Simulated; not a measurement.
## Angle-resolved view of monolayer GaS

Wanted: the bands by layer, the work function or ionisation potential, and valence spectra of monolayer GaS.

Main program and level: unnamed code; DFT, PBEsol, plane-wave PAW, scalar-relativistic; PAW set soft_1.

## 1. Starting point

The structure is hexagonal, space group P6_3/mmc (No. 194). Conventional cell: a = 3.585 Å, b = 3.585 Å, c = 15.500 Å, α = 90.00°, β = 90.00°, γ = 120.00°. Ga has 3 S at 2.34 Å and 1 Ga at 2.48 Å nearest. Nearest to S lie 3 Ga at 2.34 Å. Farther neighbours and most contacts between anions are not listed.

## 2. The crystal that the slab is cut from

The crystal itself, as given and without relaxation, is the reference for what the surface changes.

The input, input.yaml:

```yaml
crystal:
  lattice:
    - [3.585, 0.0, 0.0]
    - [-1.7925, 3.1047010726, 0.0]
    - [0.0, 0.0, 15.5]
  atoms:
    - { symbol: Ga, position: [0.6666666667, 0.3333333333, 0.83] }
    - { symbol: Ga, position: [0.3333333333, 0.6666666667, 0.33] }
    - { symbol: Ga, position: [0.6666666667, 0.3333333333, 0.67] }
    - { symbol: Ga, position: [0.3333333333, 0.6666666667, 0.17] }
    - { symbol: S, position: [0.6666666667, 0.3333333333, 0.4] }
    - { symbol: S, position: [0.3333333333, 0.6666666667, 0.9] }
    - { symbol: S, position: [0.6666666667, 0.3333333333, 0.1] }
    - { symbol: S, position: [0.3333333333, 0.6666666667, 0.6] }
kpoints:
  mp_grid: { grid: [12, 12, 2] }
scf:
  occupations: { method: fermi_dirac, width: 0.02 }
  n_extra_bands: 12
hamiltonian:
  xc: pbesol
  pseudopotentials: { kind: paw, paw: { folder: soft_1 }, xc_functional: pbe }
output:
  forces: true
  stress: true
  dos:
    projected: true
    de: 0.05
    e_range: [-30, 12]
    nscf_kmesh: { grid: [12, 12, 4] }
```

Run with:

```bash
dft run input.yaml --threads 4 --pin off --max-ram 11264MiB --backend cpu --events-out ev --progress --plain --runs-dir out
```

Numbers of over 12 decimals in the logs are rounded to 6 here.

The program printed:

```text
scf.n_extra_bands = 12 over 38 filled bands (N_el = 76.0): the run solves 50 bands
Engine: dft, aarch64-unknown-linux-gnu
Pseudopotentials: kind: paw
Pseudopotential: Ga, paw, valence charge 13, recommended cutoff 420 eV (normal), soft_1/Ga.paw
Pseudopotential: S, paw, valence charge 6, recommended cutoff 420 eV (normal), soft_1/S.paw
Functional definition: PBEsol
  exchange = pbesol_x
  correlation = pbesol_c
Crystal: 8 atoms, lattice volume = 172.520 Å³
Basis set: ecut = 420 eV, 3333 PW (Γ), exchange–correlation on 48×48×216 points (8 copies of the dense FFT grid, shifted against one another)
Bands: 50, of which v1, the nominal top of the filled ones, is band 38 counted from 1 (37 counted from 0)
Symmetry: 24 space group operations
Space group: P63/mmc (ITA 194), of the structure as read, at distance tolerance 5.6e-5 Å
k-points: 38 of 288
Non-local potential: Ga, projectors of the file, l = 0: 2, l = 1: 2, l = 2: 3, l = 3: 1
Non-local potential: S, projectors of the file, l = 0: 2, l = 1: 2, l = 2: 1
PAW form: soft (Blöchl's): semilocal exchange-correlation on the pseudo side does not see the compensation charge
PAW frozen core: Ga, regenerated for the run's functional, and the local potential with it (the file was generated under x = pbe(κ = 0.804, μ = 0.219515), c = pbe(β = 0.066725))
PAW frozen core: S, regenerated for the run's functional, and the local potential with it (the file was generated under x = pbe(κ = 0.804, μ = 0.219515), c = pbe(β = 0.066725))
PAW one-centre angular grid: Ga, 590 points (default); XC on 64 Gauss nodes
PAW one-centre angular grid: S, 110 points (default); XC on 64 Gauss nodes
Initial density: superposition of atomic densities (chi_scale 0.1, normalization cell, long waves kept (reshape's long-wave potential 0.58 eV rms))
Initial wavefunctions: pseudopotential atomic-orbital guess
Functional: x = pbesol(κ = 0.804, μ = 0.123457), c = pbesol(β = 0.046)
SCF iter   1: F=—  HF=-18519.970742 eV  |F-HF|=—  |Δ(HF+E_count)|=         —  Δρ=5.03e-2  dr2=1.06e1  ethr=3.10e-3  ⟨swp⟩=6.2  Hψ=7753  notcnv=0  defer=10
preconditioner: auto → Resta (q_TF=auto, 2.380 Å⁻¹)  ε∞=3.5  [insulator: Δε(μ)=1.151 eV  Ē_g=15.438 eV  σ=0.020 eV  W_gap=1.00  n_scr=52 (ndim 8)  ℏωp=24.6 eV  f_vac=0.013  D(μ)=0.00/eV (n_scr^D=0)  ε∞_Penn≈3.5]
SCF iter   2: F=—  HF=-18517.940649 eV  |F-HF|=—  |Δ(HF+E_count)|=    2.03e0  Δρ=2.28e-2  dr2=8.11e-1  ethr=3.10e-3  ⟨swp⟩=4.1  Hψ=4114  notcnv=0  defer=286
SCF iter   3: F=—  HF=-18517.681021 eV  |F-HF|=—  |Δ(HF+E_count)|=   2.60e-1  Δρ=1.03e-2  dr2=1.59e-1  ethr=1.07e-3  ⟨swp⟩=3.1  Hψ=3484  notcnv=0  defer=286
SCF iter   4: F=—  HF=-18517.647442 eV  |F-HF|=—  |Δ(HF+E_count)|=   3.36e-2  Δρ=2.91e-3  dr2=1.15e-2  ethr=2.09e-4  ⟨swp⟩=2.8  Hψ=3354  notcnv=0  defer=286
SCF iter   5: F=—  HF=-18517.644545 eV  |F-HF|=—  |Δ(HF+E_count)|=   2.90e-3  Δρ=1.07e-3  dr2=2.34e-3  ethr=1.51e-5  ⟨swp⟩=2.0  Hψ=3228  notcnv=0  defer=286
SCF iter   6: F=—  HF=-18517.646157 eV  |F-HF|=—  |Δ(HF+E_count)|=   1.61e-3  Δρ=3.20e-4  dr2=1.90e-4  ethr=3.08e-6  ⟨swp⟩=2.0  Hψ=2962  notcnv=0  defer=286
SCF iter   7: F=—  HF=-18517.646414 eV  |F-HF|=—  |Δ(HF+E_count)|=   2.58e-4  Δρ=6.40e-5  dr2=9.16e-6  ethr=2.49e-7  ⟨swp⟩=2.0  Hψ=2229  notcnv=0  defer=286
SCF iter   8: F=—  HF=-18517.646454 eV  |F-HF|=—  |Δ(HF+E_count)|=   4.00e-5  Δρ=1.38e-5  dr2=3.85e-7  ethr=1.21e-8  ⟨swp⟩=2.0  Hψ=2544  notcnv=0  defer=286
SCF iter   9: F=-18517.646455 eV  HF=-18517.646455 eV  |F-HF|=3.94e-8  |Δ(HF+E_count)|=   1.17e-6  Δρ=3.09e-6  dr2=1.94e-8  ethr=1.32e-10  ⟨swp⟩=13.9  Hψ=11080  notcnv=0
SCF 1 converged in 9 iterations: F = -18517.646455 eV  dr2 = 1.94e-8
  greatest PAW one-centre occupation: 0.995 electrons in one spin orbital (limit 2), on the Ga atom at site 2 (counted from 0), in its partial waves of l = 2
NSCF: frozen V_eff on 57 k-points
SCF converged after 9 iterations
Free energy (F): -18517.646455 eV
Harris-Foulkes:  -18517.646455 eV  (|F-HF|=3.94e-8)
Internal energy: -18517.646455 eV  (E = F + TS)
E sigma→0 (E₀):  -18517.646455 eV
Fermi energy:    6.981698 eV
--- Per-component energies (eV) ---
  E_band       = -323.687309
  E_kinetic    = 867.054113
  E_local      = -7926.230765  (includes V_loc(G=0)·N_el)
  E_nonlocal   = -229.318938
  E_hartree    = 4592.108450
  E_xc         = -601.734375
  E_vxc        = -552.361723  (∫ρ·V_xc dr)
  E_paw        = -10177.451027  (= ΣΔE_a)
  E_vpaw       = -1667.049143  (= ΣTr[D̂ρ^β])
  E_aug_tail   = -0.000844  (compensation charges beyond the density's cutoff)
  E_ewald      = -5045.772784
  E_core_change = 3.699714  (= ΣΔE_core)
  E_smearing   = -0.000000  (= −TS)
  E_closure    = 0.000000  (closes the sum)
  Σ components = -18517.646455   (vs F -18517.646455, Δ=0.00e0)
--- Forces (eV/Å), atoms counted from 1 ---
  atom   1  Ga     0.00000000    -0.00000000    -0.21314937
  atom   2  Ga    -0.00000000     0.00000000    -0.21314937
  atom   3  Ga     0.00000000    -0.00000000     0.21314937
  atom   4  Ga     0.00000000     0.00000000     0.21314937
  atom   5  S     -0.00000000     0.00000000    -0.10705417
  atom   6  S     -0.00000000    -0.00000000    -0.10705417
  atom   7  S      0.00000000     0.00000000     0.10705417
  atom   8  S      0.00000000    -0.00000000     0.10705417
  max |Σ_I F_I| component: 5.78e-17 eV/Å
--- Stress (GPa, compression-positive) ---
       -0.695653       0.000000       0.000000
        0.000000      -0.695653       0.000000
        0.000000       0.000000      -1.122013
  P = ⅓ Tr σ = -0.8378 GPa (-8.378 kbar)
--- Band table (eV; the first three rows and the last of 38) ---
  k-point 0: bands = [... 34 lower, 4.7638, 4.8296, 4.8296, 6.2596, 7.7966, 8.5141, 8.9734, 9.1875, ... 8 higher]
  k-point 1: bands = [... 34 lower, 4.7991, 4.7991, 5.5058, 5.5058, 8.2554, 8.2554, 9.0613, 9.0613, ... 8 higher]
  k-point 2: bands = [... 34 lower, 4.6258, 4.7331, 5.0116, 6.2159, 8.2626, 8.8456, 9.3675, 9.5763, ... 8 higher]
  k-point 37: bands = [... 34 lower, 3.6861, 3.6861, 4.4115, 4.4115, 8.1560, 8.1560, 9.2580, 9.2580, ... 8 higher]
```

Wall time 12 s (4 threads of Arm Neoverse V1, shared host); peak memory 0.63 GiB.

This step gave:

```
free energy                                    : -18517.6465 eV
Fermi energy                                   : 6.982 eV
symmetry operations                            : 24
pressure                                       : -0.8378 GPa
gap on the k-mesh                              : 1.463 eV
zero of energy                                 : valence-band maximum
share of occupied states in no projected shell : 0.0029 of the occupied states in the window
```

Maxima picked by a test of local sharpness, so broad peaks and shoulders can be missing; peaks within 0.45 eV of a curve's cut are left out. Valence peaks, by row:

| photon energy (eV) | binding energy (eV) | height (% of the maximum within 13 eV) | main shell | its share (%) |
| --- | --- | --- | --- | --- |
| 21.2 | 7.279 | 20.88 | S 3p | 94.36 |
| 21.2 | 6.579 | 39.1 | S 3p | 86.1 |
| 21.2 | 4.179 | 59.65 | S 3p | 87.44 |
| 21.2 | 2.529 | 100 | S 3p | 94.09 |
| 21.2 | 1.029 | 28.6 | S 3p | 88.71 |
| 100 | 14.78 | 3912 | Ga 3d | 99.8 |
| 100 | 12.38 | 100 | Ga 3d | 59.08 |
| 100 | 7.279 | 21.85 | S 3p | 61.73 |
| 100 | 6.579 | 36.85 | S 3p | 62.54 |
| 100 | 4.179 | 41.5 | S 3p | 86.03 |
| 100 | 2.529 | 69.96 | S 3p | 92.06 |
| 100 | 1.029 | 19.57 | S 3p | 88.76 |
| 150 | 14.78 | 4238 | Ga 3d | 99.84 |
| 150 | 12.38 | 100 | Ga 3d | 64.03 |
| 150 | 7.279 | 19.2 | S 3p | 59.2 |
| 150 | 6.579 | 32.33 | S 3p | 60.08 |
| 150 | 4.179 | 35.96 | S 3p | 83.69 |
| 150 | 2.529 | 60.05 | S 3p | 90.4 |
| 150 | 1.029 | 16.9 | S 3p | 86.61 |
| 1487 | 14.78 | 1543 | Ga 3d | 99.2 |
| 1487 | 12.38 | 100 | S 3s | 69.69 |
| 1487 | 7.279 | 26.96 | Ga 4s | 64.55 |
| 1487 | 6.579 | 43.76 | Ga 4s | 47.02 |
| 1487 | 4.179 | 28.17 | S 3p | 54.1 |
| 1487 | 2.529 | 36.89 | S 3p | 74.52 |
| 5415 | 14.78 | 342.1 | Ga 3d | 95.6 |
| 5415 | 12.38 | 100 | S 3s | 86.14 |
| 5415 | 7.279 | 40.42 | Ga 4s | 85.09 |
| 5415 | 6.579 | 58.77 | Ga 4s | 69.2 |
| 5415 | 4.179 | 21.63 | Ga 4s | 30.99 |
| 5415 | 2.529 | 20.48 | S 3p | 51.97 |
| 5415 | 1.779 | 15.85 | Ga 4s | 36.65 |

Recipe: projected DOS times atomic cross section and asymmetry factor (unpolarised light, 54.7° from the beam), occupied states only, Fermi edge at 20 K, a Lorentzian width of 0.1 eV growing by 0 eV per eV of binding energy, and a resolution of 0.35 eV. Curves are cut 10 eV under the photon energy, above any shell that the free atom's threshold puts out of reach, or at the lower edge of the window: 11.2 eV at 21.2 eV, 16.6 eV at 100 eV, 16.6 eV at 150 eV, 16.6 eV at 1486.7 eV and 16.6 eV at 5414.7 eV. Matrix elements of the solid and inelastic losses aren't modelled, nor non-dipole terms, which matter above 3 keV.

How the area divides among the shells (%):

| shell | 21.2 eV | 100 eV | 150 eV | 1486.7 eV | 5414.7 eV |
| --- | --- | --- | --- | --- | --- |
| Ga 4s | 0.2 | 0.5 | 0.4 | 3.5 | 17.7 |
| Ga 4p | 9.2 | 0.2 | 0.2 | 2.0 | 4.6 |
| Ga 3d | 0.0 | 90.8 | 92.6 | 79.8 | 44.0 |
| S 3s | 0.0 | 2.1 | 1.7 | 8.6 | 27.5 |
| S 3p | 90.7 | 6.4 | 5.1 | 6.1 | 6.1 |

## 3. Relaxation

System of this step: GaS. The cell holds 4 atoms: 2 S and 2 Ga. Cell: a = 3.585 Å, b = 3.585 Å, c = 19.650 Å, α = 90.0°, β = 90.0°, γ = 120.0°. It derives from GaS. How the cell was made: sheets cut from a layered crystal; 1 sheet; biaxial strain (%): 0. Regions: L1, 1 atom (1 S); L2, 1 atom (1 Ga); L3, 1 atom (1 Ga); rest, 1 atom (1 S). Vacuum lies along c.

The cut or typed positions aren't at rest, and spectra shift with geometry, so the relaxation comes first. A dispersion term is on.

The input, input.yaml:

```yaml
crystal:
  lattice:
    - [3.585, 0.0, 0.0]
    - [-1.7925, 3.104701073, 0.0]
    - [0.0, 0.0, 19.65]
  atoms:
    - { symbol: S, position: [0.666666667, 0.333333333, 0.618320611] }
    - { symbol: Ga, position: [0.333333333, 0.666666667, 0.563104326] }
    - { symbol: Ga, position: [0.333333333, 0.666666667, 0.436895674] }
    - { symbol: S, position: [0.666666667, 0.333333333, 0.381679389] }
kpoints:
  mp_grid: { grid: [6, 6, 1] }
scf:
  occupations: { method: fermi_dirac, width: 0.02 }
  n_extra_bands: 8
hamiltonian:
  xc: pbesol
  pseudopotentials: { kind: paw, paw: { folder: soft_1 }, xc_functional: pbe }
  dispersion: d3bj
output:
  forces: true
  write_potential: true
  volumetric_format: []
relax:
  f_tol: 0.03
  max_steps: 45
```

The program printed:

```text
[...]
Crystal: 4 atoms, lattice volume = 218.711 Å³
Basis set: ecut = 420 eV, 4187 PW (Γ), exchange–correlation on 48×48×270 points (8 copies of the dense FFT grid, shifted against one another)
Bands: 27, of which v1, the nominal top of the filled ones, is band 19 counted from 1 (18 counted from 0)
Symmetry: 12 space group operations
[...]
k-points: 7 of 36 (time reversal used)
[...]
SCF iter   1: F=—  HF=-9259.902091 eV  |F-HF|=—  |Δ(HF+E_count)|=         —  Δρ=2.64e-2  dr2=1.63e0  ethr=3.10e-3  ⟨swp⟩=9.1  Hψ=1148  notcnv=0
[...]
SCF iter   7: F=-9259.487892 eV  HF=-9259.487892 eV  |F-HF|=6.44e-7  |Δ(HF+E_count)|=   7.93e-7  Δρ=2.41e-5  dr2=1.44e-6  ethr=3.89e-8  ⟨swp⟩=11.7  Hψ=1752  notcnv=0
SCF 1 converged in 7 iterations: F = -9259.487892 eV  dr2 = 1.44e-6
[...]
relax step   1: F+E_penalty+E_count = -9259.48789234 eV  Δ(F+E_penalty+E_count) = +0.000e0 eV  max|allowed force component| = 2.406e-1 eV/Å  Δτ_max = 0.0000 Å  (7 SCF iters, dr2 threshold 2.25e-5 eV, accepted)
[...]
iter 1 solved again at ethr=1.37e-5 eV; its pass at ethr=3.10e-3 eV (dr2=5.19e-3 eV) is discarded
[...]
SCF iter   5: F=-9259.499497 eV  HF=-9259.499500 eV  |F-HF|=2.42e-6  |Δ(HF+E_count)|=   3.93e-7  Δρ=3.53e-5  dr2=1.71e-6  ethr=9.52e-9  ⟨swp⟩=12.0  Hψ=1793  notcnv=0
SCF 2 converged in 5 iterations: F = -9259.499497 eV  dr2 = 1.71e-6
relax step   2: F+E_penalty+E_count = -9259.49949725 eV  Δ(F+E_penalty+E_count) = -1.160e-2 eV  max|allowed force component| = 4.647e-3 eV/Å  Δτ_max = 0.0389 Å  (5 SCF iters, dr2 threshold 3.62e-6 eV, accepted)
[...]
SCF iter   4: F=-9259.499499 eV  HF=-9259.499499 eV  |F-HF|=4.49e-8  |Δ(HF+E_count)|=   6.02e-8  Δρ=2.78e-6  dr2=6.38e-8  ethr=2.63e-10  ⟨swp⟩=10.0  Hψ=1218  notcnv=0
SCF 3 converged in 4 iterations: F = -9259.499499 eV  dr2 = 6.38e-8
[...]
relax step   3: F+E_penalty+E_count = -9259.49949892 eV  Δ(F+E_penalty+E_count) = -1.670e-6 eV  max|allowed force component| = 4.190e-3 eV/Å  Δτ_max = 0.0000 Å  (4 SCF iters, accepted)
NSCF: frozen V_eff on 7 k-points
the band table was solved once a step of the walk had ended and its energy, with any forces and stress, was formed, with the checks that follow a solve (1314 applications of the Hamiltonian). They found nothing against the state; the energy, forces and stress were not computed again (output.eigenvalues in the input reference)
SCF converged after 4 iterations
Free energy (F): -9259.499499 eV
[...]
Internal energy: -9259.499499 eV  (E = F + TS)
E sigma→0 (E₀):  -9259.499499 eV
Fermi energy:    -0.364397 eV
[...]
--- Forces (eV/Å), atoms counted from 1 ---
  atom   1  S      0.00000000    -0.00000000    -0.00414457
  atom   2  Ga    -0.00000000    -0.00000000     0.00419018
  atom   3  Ga     0.00000000    -0.00000000    -0.00419018
  atom   4  S      0.00000000    -0.00000000     0.00414457
  max |Σ_I F_I| component: 3.70e-16 eV/Å
--- Band table (eV; the first three rows and the last of 7) ---
  k-point 0: bands = [... 15 lower, -2.4769, -2.3705, -2.3705, -1.6820, 0.9623, 1.9462, 3.6833, 3.6833, ... 4 higher]
  k-point 1: bands = [... 15 lower, -3.6908, -2.8841, -2.7320, -1.5729, 1.9549, 2.1949, 3.6142, 4.1359, ... 4 higher]
  k-point 2: bands = [... 15 lower, -3.7465, -3.5363, -3.3237, -2.0329, 1.0584, 1.6035, 3.5546, 3.5997, ... 4 higher]
  k-point 6: bands = [... 15 lower, -5.4550, -3.8447, -3.1693, -2.9902, 1.0739, 2.3879, 3.4095, 4.1941, ... 4 higher]
--- Relaxed structure (3 steps of the walk, 3 accepted, 0 SCFs on fresh bases) ---
  F+E_penalty+E_count = -9259.49949892 eV   max|allowed force component| = 4.190e-3 eV/Å
  atoms:
    - { symbol: S, position: [0.666667, 0.333333, 0.616343] }
    - { symbol: Ga, position: [0.333333, 0.666667, 0.561713] }
    - { symbol: Ga, position: [0.333333, 0.666667, 0.438287] }
    - { symbol: S, position: [0.666667, 0.333333, 0.383657] }
```

Wall time 3.1 s (4 threads); peak memory 0.47 GiB; 11 s of CPU time.

Relaxation path:

| step | energy less that of the first step (eV) | largest force component (eV/Å) |
| --- | --- | --- |
| 1 | 0.0000 | 0.2406 |
| 2 | -0.0116 | 0.0046 |
| 3 | -0.0116 | 0.0042 |

The run keeps the 12 symmetry operations that it works with, so distortions that break them were not tested.

The atoms that moved most (Å):

| atom | dx | dy | dz | length |
| --- | --- | --- | --- | --- |
| S4 | 0.000 | 0.000 | 0.039 | 0.039 |
| S1 | 0.000 | 0.000 | -0.039 | 0.039 |
| Ga2 | 0.000 | 0.000 | -0.027 | 0.027 |
| Ga3 | 0.000 | 0.000 | 0.027 | 0.027 |

The relaxed structure:

```xyz
4
Lattice="3.5850 0.0000 0.0000 -1.7925 3.1047 0.0000 0.0000 0.0000 19.6500" Properties=species:S:1:pos:R:3
S     1.7925    1.0349   12.1111
Ga    0.0000    2.0698   11.0377
Ga    0.0000    2.0698    8.6123
S     1.7925    1.0349    7.5389
```

A gap read on the k-mesh alone can miss the band edges.

Numbers from this step:

```yaml
free_energy: -9259.4995 eV
fermi_energy: -0.3644 eV
symmetry_operations: 12
gap_on_the_k_mesh: 2.403 eV
ionisation_potential_upper_face: 6.223 eV
upper_vacuum_level_less_the_lowest_empty_level_kohn_sham_affinity: 3.820 eV
ionisation_potential_lower_face: 6.223 eV
```

The relaxation ends 2.9 meV an atom lower, with a largest force component of 0.0042 eV/Å.

## 4. Layer-resolved bands, DOS and potential

The main run: bands along the zone's path, the projected DOS and the planar potential.

The input, input.yaml:

```yaml
crystal:
  lattice:
    - [3.5850000002, 0.0, 0.0]
    - [-1.7925000001, 3.1047010728, 0.0]
    - [0.0, 0.0, 19.65]
  atoms:
    - { symbol: S, position: [0.6666666667, 0.3333333333, 0.616343333] }
    - { symbol: Ga, position: [0.3333333333, 0.6666666667, 0.561712816] }
    - { symbol: Ga, position: [0.3333333333, 0.6666666667, 0.438287184] }
    - { symbol: S, position: [0.6666666667, 0.3333333333, 0.383656667] }
kpoints:
  mp_grid: { grid: [12, 12, 1] }
scf:
  occupations: { method: fermi_dirac, width: 0.02 }
  n_extra_bands: 8
hamiltonian:
  xc: pbesol
  pseudopotentials: { kind: paw, paw: { folder: soft_1 }, xc_functional: pbe }
output:
  forces: true
  write_potential: true
  volumetric_format: []
  dos:
    projected: true
    de: 0.05
    e_range: [-30, 12]
    method: { smearing: { sigma: 0.12, scheme: gaussian } }
  eigenstates:
    kpoints:
      - [0.33333333, 0.33333333, 0.0]
      - [0.31666667, 0.31666667, 0.0]
      - [0.3, 0.3, 0.0]
      - [0.28333333, 0.28333333, 0.0]
      - [0.26666667, 0.26666667, 0.0]
      - [0.25, 0.25, 0.0]
      # [... 40 more points ...]
      - [0.36666667, 0.26666667, 0.0]
      - [0.35, 0.3, 0.0]
    e_range: [-8.0, 6.0]
    unfold:
      supercell_matrix: [[1, 0, 0], [0, 1, 0], [0, 0, 1]]
      layers: { axis: 3, edges: [0.180094, 0.44201, 0.55799, 0.558353, 0.819905] }
```

The program printed:

```text
[...]
Crystal: 4 atoms, lattice volume = 218.711 Å³
Basis set: ecut = 420 eV, 4187 PW (Γ), exchange–correlation on 48×48×270 points (8 copies of the dense FFT grid, shifted against one another)
Bands: 27, of which v1, the nominal top of the filled ones, is band 19 counted from 1 (18 counted from 0)
Symmetry: 12 space group operations
[...]
k-points: 19 of 144 (time reversal used)
[...]
SCF iter   1: F=—  HF=-9259.230568 eV  |F-HF|=—  |Δ(HF+E_count)|=         —  Δρ=2.64e-2  dr2=1.61e0  ethr=3.10e-3  ⟨swp⟩=8.9  Hψ=3116  notcnv=0
[...]
SCF iter   9: F=-9258.817610 eV  HF=-9258.817610 eV  |F-HF|=1.44e-9  |Δ(HF+E_count)|=   8.09e-9  Δρ=1.22e-6  dr2=3.92e-9  ethr=2.63e-10  ⟨swp⟩=18.8  Hψ=4455  notcnv=0
SCF 1 converged in 9 iterations: F = -9258.817610 eV  dr2 = 3.92e-9
[...]
WARN: The output density's exchange-correlation potential varies sharply where the density is thin. Do not read a vacuum level from v_tot or v_xc, or from such a field of the output density. On a cell that repeats whose density bears no net charge and no dipole along the vacuum's axis use v_es (v_loc + v_h of the components); under efield.dipole_correction with no amplitude use v_es + v_field, which holds any externa [...]
SCF converged after 9 iterations
Free energy (F): -9258.817610 eV
[...]
Internal energy: -9258.817610 eV  (E = F + TS)
E sigma→0 (E₀):  -9258.817610 eV
Fermi energy:    -0.357978 eV
[...]
--- Forces (eV/Å), atoms counted from 1 ---
  atom   1  S      0.00000000     0.00000000     0.05197970
  atom   2  Ga     0.00000000     0.00000000     0.03034905
  atom   3  Ga     0.00000000     0.00000000    -0.03034905
  atom   4  S      0.00000000     0.00000000    -0.05197970
  max |Σ_I F_I| component: 3.70e-16 eV/Å
--- Band table (eV; the first three rows and the last of 19) ---
  k-point 0: bands = [... 15 lower, -2.4805, -2.3742, -2.3742, -1.6842, 0.9605, 1.9448, 3.6822, 3.6822, ... 4 higher]
  k-point 1: bands = [... 15 lower, -2.8706, -2.5971, -2.4769, -1.6116, 1.3818, 2.3357, 3.3471, 3.8268, ... 4 higher]
  k-point 2: bands = [... 15 lower, -3.6937, -2.8875, -2.7356, -1.5751, 1.9529, 2.1937, 3.6125, 4.1346, ... 4 higher]
  k-point 18: bands = [... 15 lower, -5.4578, -3.8471, -3.1720, -2.9917, 1.0725, 2.3859, 3.4082, 4.1924, ... 4 higher]
```

Elapsed: 10 s, on 4 threads; peak memory 0.55 GiB; 39 s of CPU time.

Numbers from this step:

* free energy: -9258.8176 eV
* Fermi energy: -0.3580 eV
* gap on the k-mesh: 2.400 eV
* share of occupied states in no projected shell: 0.0033 of the occupied states in the window
* ionisation potential, upper face: 6.222 eV
* upper vacuum level less the lowest empty level (Kohn–Sham affinity): 3.822 eV
* ionisation potential, lower face: 6.222 eV

[end of part 1 of 3]

[Logs are printed without paths, hosts, clocks, repeated set-up lines and the standing remarks that a program may print on its own settings, such as how far it seeks lower states.]

[Hosts, paths, dates, database ids (printed as entryN), source tags and the programs' standing remarks are cut or masked in the printed files.]

[Maps of the electrostatic potential energy from the program leave out the sawtooth potential of an applied field or a dipole correction, so their vacuum need not be flat; work functions include it.]
